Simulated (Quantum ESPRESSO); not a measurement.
# Moments of CrWO4 from a parallel start, part 2 of 2

Aim: the moments that CrWO4 holds when they start parallel.

Quantum ESPRESSO 7.5; PBE with U = 2.8 eV on Cr d (ortho-atomic projectors); plane waves with GBRV 1.5 PBE potentials, no spin-orbit coupling.

So far, absolute magnetization (μB): step 2 (start 1: ferro +) 3.44.

### 3. Start 2: no spin polarisation

pw.in reads:

```
&CONTROL
  calculation = 'scf'
  prefix = 'pwscf'
  outdir = './tmp'
  pseudo_dir = './pseudo'
  disk_io = 'nowf'
  tprnfor = .true.
  tstress = .true.
/
&SYSTEM
  ibrav = 0
  celldm(1) = 8
  nat = 6
  ntyp = 3
  ecutwfc = 40
  ecutrho = 280
  nbnd = 36
  occupations = 'smearing'
  smearing = 'fd'
  degauss = 0.00734986
/
&ELECTRONS
  conv_thr = 1.2d-08
  electron_maxstep = 150
  mixing_beta = 0.3
/
ATOMIC_SPECIES
Cr     51.9961 cr_pbe_v1.5.uspp.F.UPF
W     183.8400 w_pbe_v1.2.uspp.F.UPF
O      15.9990 o_pbe_v1.2.uspp.F.UPF
CELL_PARAMETERS alat
   0.7644691535557   -0.7922906183395    0.0000000000000
   0.7644691535557    0.7922906183395    0.0000000000000
   0.0000000000000    0.0000000000000    0.6905809338688
ATOMIC_POSITIONS crystal
Cr      0.5000000000    0.5000000000    0.5000000000
W       0.0000000000    0.0000000000    0.0000000000
O       0.7953028200    0.2046971700    0.5000000000
O       0.2046971700    0.7953028200    0.5000000000
O       0.7049335500    0.7049335500    0.0000000000
O       0.2950664500    0.2950664500    0.0000000000
K_POINTS automatic
8 8 8 0 0 0
HUBBARD {ortho-atomic}
U Cr-3d 2.8000
```

On the command line:

```sh
$ OMP_NUM_THREADS=1 mpirun -n 2 pw.x -nk 2 -in pw.in > pw.out
```

What it wrote:

```text
[banner, memory and clock lines left out]
Program PWSCF v.7.5 starts

     Message from routine setup:
     using ibrav=0 with symmetry is DISCOURAGED, use correct ibrav instead

     bravais-lattice index     =            0
     lattice parameter (alat)  =       8.0000  a.u.
     unit-cell volume          =     428.3108 (a.u.)^3
     number of atoms/cell      =            6
     number of atomic types    =            3
     number of electrons       =        52.00
     number of Kohn-Sham states=           36
     kinetic-energy cutoff     =      40.0000  Ry
     charge density cutoff     =     280.0000  Ry
     scf convergence threshold =      1.2E-08
     mixing beta               =       0.3000
     number of iterations used =            8  plain     mixing
     Exchange-correlation= SLA  PW   PBE  PBE
                           (   1   4   3   4   0   0   0)
     Hubbard projectors: ortho-atomic
     Hubbard parameters of DFT+U (Dudarev formulation) in eV:
     U(Cr-3d) =  2.8000

     Internal variables: lda_plus_u =T, lda_plus_u_kind = 0

     Internal variables: orbital_resolved =F, hub_pot_fix =F, apply_U = F

     celldm(1)=   8.000000  celldm(2)=   0.000000  celldm(3)=   0.000000
     celldm(4)=   0.000000  celldm(5)=   0.000000  celldm(6)=   0.000000

     crystal axes: (cart. coord. in units of alat)
               a(1) = (   0.764469  -0.792291   0.000000 )
               a(2) = (   0.764469   0.792291   0.000000 )
               a(3) = (   0.000000   0.000000   0.690581 )

     reciprocal axes: (cart. coord. in units 2 pi/alat)
               b(1) = (  0.654049 -0.631082  0.000000 )
               b(2) = (  0.654049  0.631082 -0.000000 )
               b(3) = ( -0.000000  0.000000  1.448056 )

     PseudoPot. # 1 for Cr read from file:
     cr_pbe_v1.5.uspp.F.UPF
     Pseudo is Ultrasoft + core correction, Zval = 14.0

     PseudoPot. # 2 for W  read from file:
     w_pbe_v1.2.uspp.F.UPF
     Pseudo is Ultrasoft + core correction, Zval = 14.0

     PseudoPot. # 3 for O  read from file:
     o_pbe_v1.2.uspp.F.UPF
     Pseudo is Ultrasoft + core correction, Zval =  6.0

     atomic species   valence    mass     pseudopotential
     Cr               14.00    51.99610     Cr( 1.00)
     W                14.00   183.84000     W ( 1.00)
     O                 6.00    15.99900     O ( 1.00)

      8 Sym. Ops., with inversion, found

   Cartesian axes

     site n.     atom                  positions (alat units)
         1        Cr     tau(   1) = (   0.7644692   0.0000000   0.3452905  )
         2        W      tau(   2) = (   0.0000000   0.0000000   0.0000000  )
         3        O      tau(   3) = (   0.7644691  -0.4679313   0.3452905  )
         4        O      tau(   4) = (   0.7644691   0.4679313   0.3452905  )
         5        O      tau(   5) = (   1.0777999   0.0000000   0.0000000  )
         6        O      tau(   6) = (   0.4511384   0.0000000   0.0000000  )

     number of k points=   105  Fermi-Dirac smearing, width (Ry)=  0.0073

     Number of k-points >= 100: set verbosity='high' to print them.

     Dense  grid:    33905 G-vectors     FFT dimensions: (  48,  48,  30)

     Smooth grid:    14599 G-vectors     FFT dimensions: (  36,  36,  24)

     Check: negative core charge=   -0.000004

     Initial potential from superposition of free atoms

     starting charge      50.8996, renormalised to      52.0000

     negative rho (up, down):  6.623E-02 0.000E+00

     STARTING HUBBARD OCCUPATIONS:

     =================== HUBBARD OCCUPATIONS ===================
     ------------------------ ATOM    1 ------------------------
     Tr[ns(  1)] =   3.40000
     [... lines left out ...]
     Number of occupied Hubbard levels =    3.4000

     Atomic wfc used for Hubbard projectors are orthogonalized

     Starting wfcs are   39 randomized atomic wfcs

     Self-consistent Calculation

     iteration #  1     ecut=    40.00 Ry     beta= 0.30
     Davidson diagonalization with overlap
     ethr =  1.00E-02,  avg # of iterations =  4.1

     =================== HUBBARD OCCUPATIONS ===================
     ------------------------ ATOM    1 ------------------------
     Tr[ns(  1)] =   4.84658
     [... lines left out ...]
     Number of occupied Hubbard levels =    4.8466

     negative rho (up, down):  6.492E-02 0.000E+00

     total energy              =    -462.98479588 Ry
     estimated scf accuracy    <       3.48974109 Ry

     iteration #  2     ecut=    40.00 Ry     beta= 0.30
     Davidson diagonalization with overlap
     ethr =  6.71E-03,  avg # of iterations =  2.0

     negative rho (up, down):  6.624E-02 0.000E+00

     total energy              =    -462.81518244 Ry
     estimated scf accuracy    <       8.67566966 Ry

     [... further iterations left out ...]

     iteration # 17     ecut=    40.00 Ry     beta= 0.30
     Davidson diagonalization with overlap
     ethr =  1.29E-10,  avg # of iterations =  2.3

     negative rho (up, down):  6.698E-02 0.000E+00

     total energy              =    -463.83269294 Ry
     estimated scf accuracy    <       0.00000002 Ry

     iteration # 18     ecut=    40.00 Ry     beta= 0.30
     Davidson diagonalization with overlap
     ethr =  2.90E-11,  avg # of iterations =  1.9

     negative rho (up, down):  6.698E-02 0.000E+00

     End of self-consistent calculation

     =================== HUBBARD OCCUPATIONS ===================
     ------------------------ ATOM    1 ------------------------
     Tr[ns(  1)] =   4.24153
     [... lines left out ...]
     Number of occupied Hubbard levels =    4.2415

     Number of k-points >= 100: set verbosity='high' to print the bands.

     the Fermi energy is    12.5766 ev

!    total energy              =    -463.83269312 Ry
     estimated scf accuracy    <          1.2E-09 Ry
     smearing contrib. (-TS)   =      -0.00721775 Ry
     internal energy E=F+TS    =    -463.82547537 Ry

     The total energy is F=E-TS. E is the sum of the following terms:
     one-electron contribution =    -158.95793737 Ry
     hartree contribution      =     106.77096985 Ry
     xc contribution           =     -92.80392553 Ry
     ewald contribution        =    -318.99508894 Ry
     Hubbard energy            =       0.16050662 Ry

     convergence has been achieved in  18 iterations

     negative rho (up, down):  6.698E-02 0.000E+00

     Forces acting on atoms (cartesian axes, Ry/au):

     atom    1 type  1   force =     0.00000000    0.00000000    0.00000000
     atom    2 type  2   force =     0.00000000    0.00000000    0.00000000
     atom    3 type  3   force =     0.00000000    0.01089431   -0.00000000
     atom    4 type  3   force =    -0.00000000   -0.01089431   -0.00000000
     atom    5 type  3   force =     0.00705472    0.00000000    0.00000000
     atom    6 type  3   force =    -0.00705472   -0.00000000    0.00000000

     Total force =     0.018355     Total SCF correction =     0.000070

     Computing stress (Cartesian axis) and pressure

     negative rho (up, down):  6.698E-02 0.000E+00
          total   stress  (Ry/bohr**3)                   (kbar)     P=       25.80
   0.00054033   0.00000000   0.00000000           79.49        0.00        0.00
   0.00000000   0.00026411   0.00000000            0.00       38.85        0.00
   0.00000000   0.00000000  -0.00027831            0.00        0.00      -40.94
```

Wall time 98 s (2 MPI ranks of Arm Neoverse V2, shared host); peak memory 0.48 GiB.

Numbers from this step:

```
smearing term TS : 0.09820 eV
pressure         : 2.580 GPa
final state      : non-magnetic (no spin polarisation)
```

### 4. Ranking

An order is kept where moments of 0.15 μB or more survive with the typed signs; meshes match where a doubled cell samples the same k points as the first cell.

Orders:

```
               start    final state  typed order kept  energy over the lowest (meV a seeded atom)  largest site moment (μB)  net moment (μB a cell of the first run)  mesh matched  CPU time (s)
             ferro +  ferromagnetic               yes                                           0                     2.501                                    3.244           yes           348
no spin polarisation   non-magnetic                 -                                        2553                         0                                        0           yes         196.3
```

### 5. Occupations of the corrected shells in the lowest state

Occupations of the Hubbard shells:

```
block  type  shell  spin  electrons             occupation numbers
    1    Cr     3d    up      3.594  0.314 0.338 0.977 0.977 0.989
    1    Cr     3d  down     0.5376  0.048 0.054 0.056 0.189 0.190
```

### 6. Outcome

```
state found                              : ferromagnetic (from ferro +)
largest site moment                      : 2.50 μB
state without moments (under the same U) : 2553 meV a seeded atom higher
```

**Reading.** Under a U the spinless run pays the Hubbard penalty of a partly filled shell, so its energy overstates what forming the moments gains. No opposed start was run, so this says nothing of the order that the crystal takes. Energies are free energies at an electronic temperature of 1160 K, which lowers moments and differences where the moments are itinerant. The smearing term is large for its width, so states at the Fermi level are partly filled: at this level the cell is a metal or has a gap of a few widths at most.

[Logs and program files are shortened in this print: banners, set-up blocks, solver, clock and traceback lines can be left out without a mark of their own.]

[Logs are printed without paths, hosts, clocks, repeated set-up lines and the standing remarks that a program may print on its own settings, such as how far it seeks lower states.]

[Hosts, paths, dates, database ids (printed as entryN), source tags and the programs' standing remarks are cut or masked in the printed files.]

[Where a cell is said to come from a database of computed structures, the database is the Materials Project.]
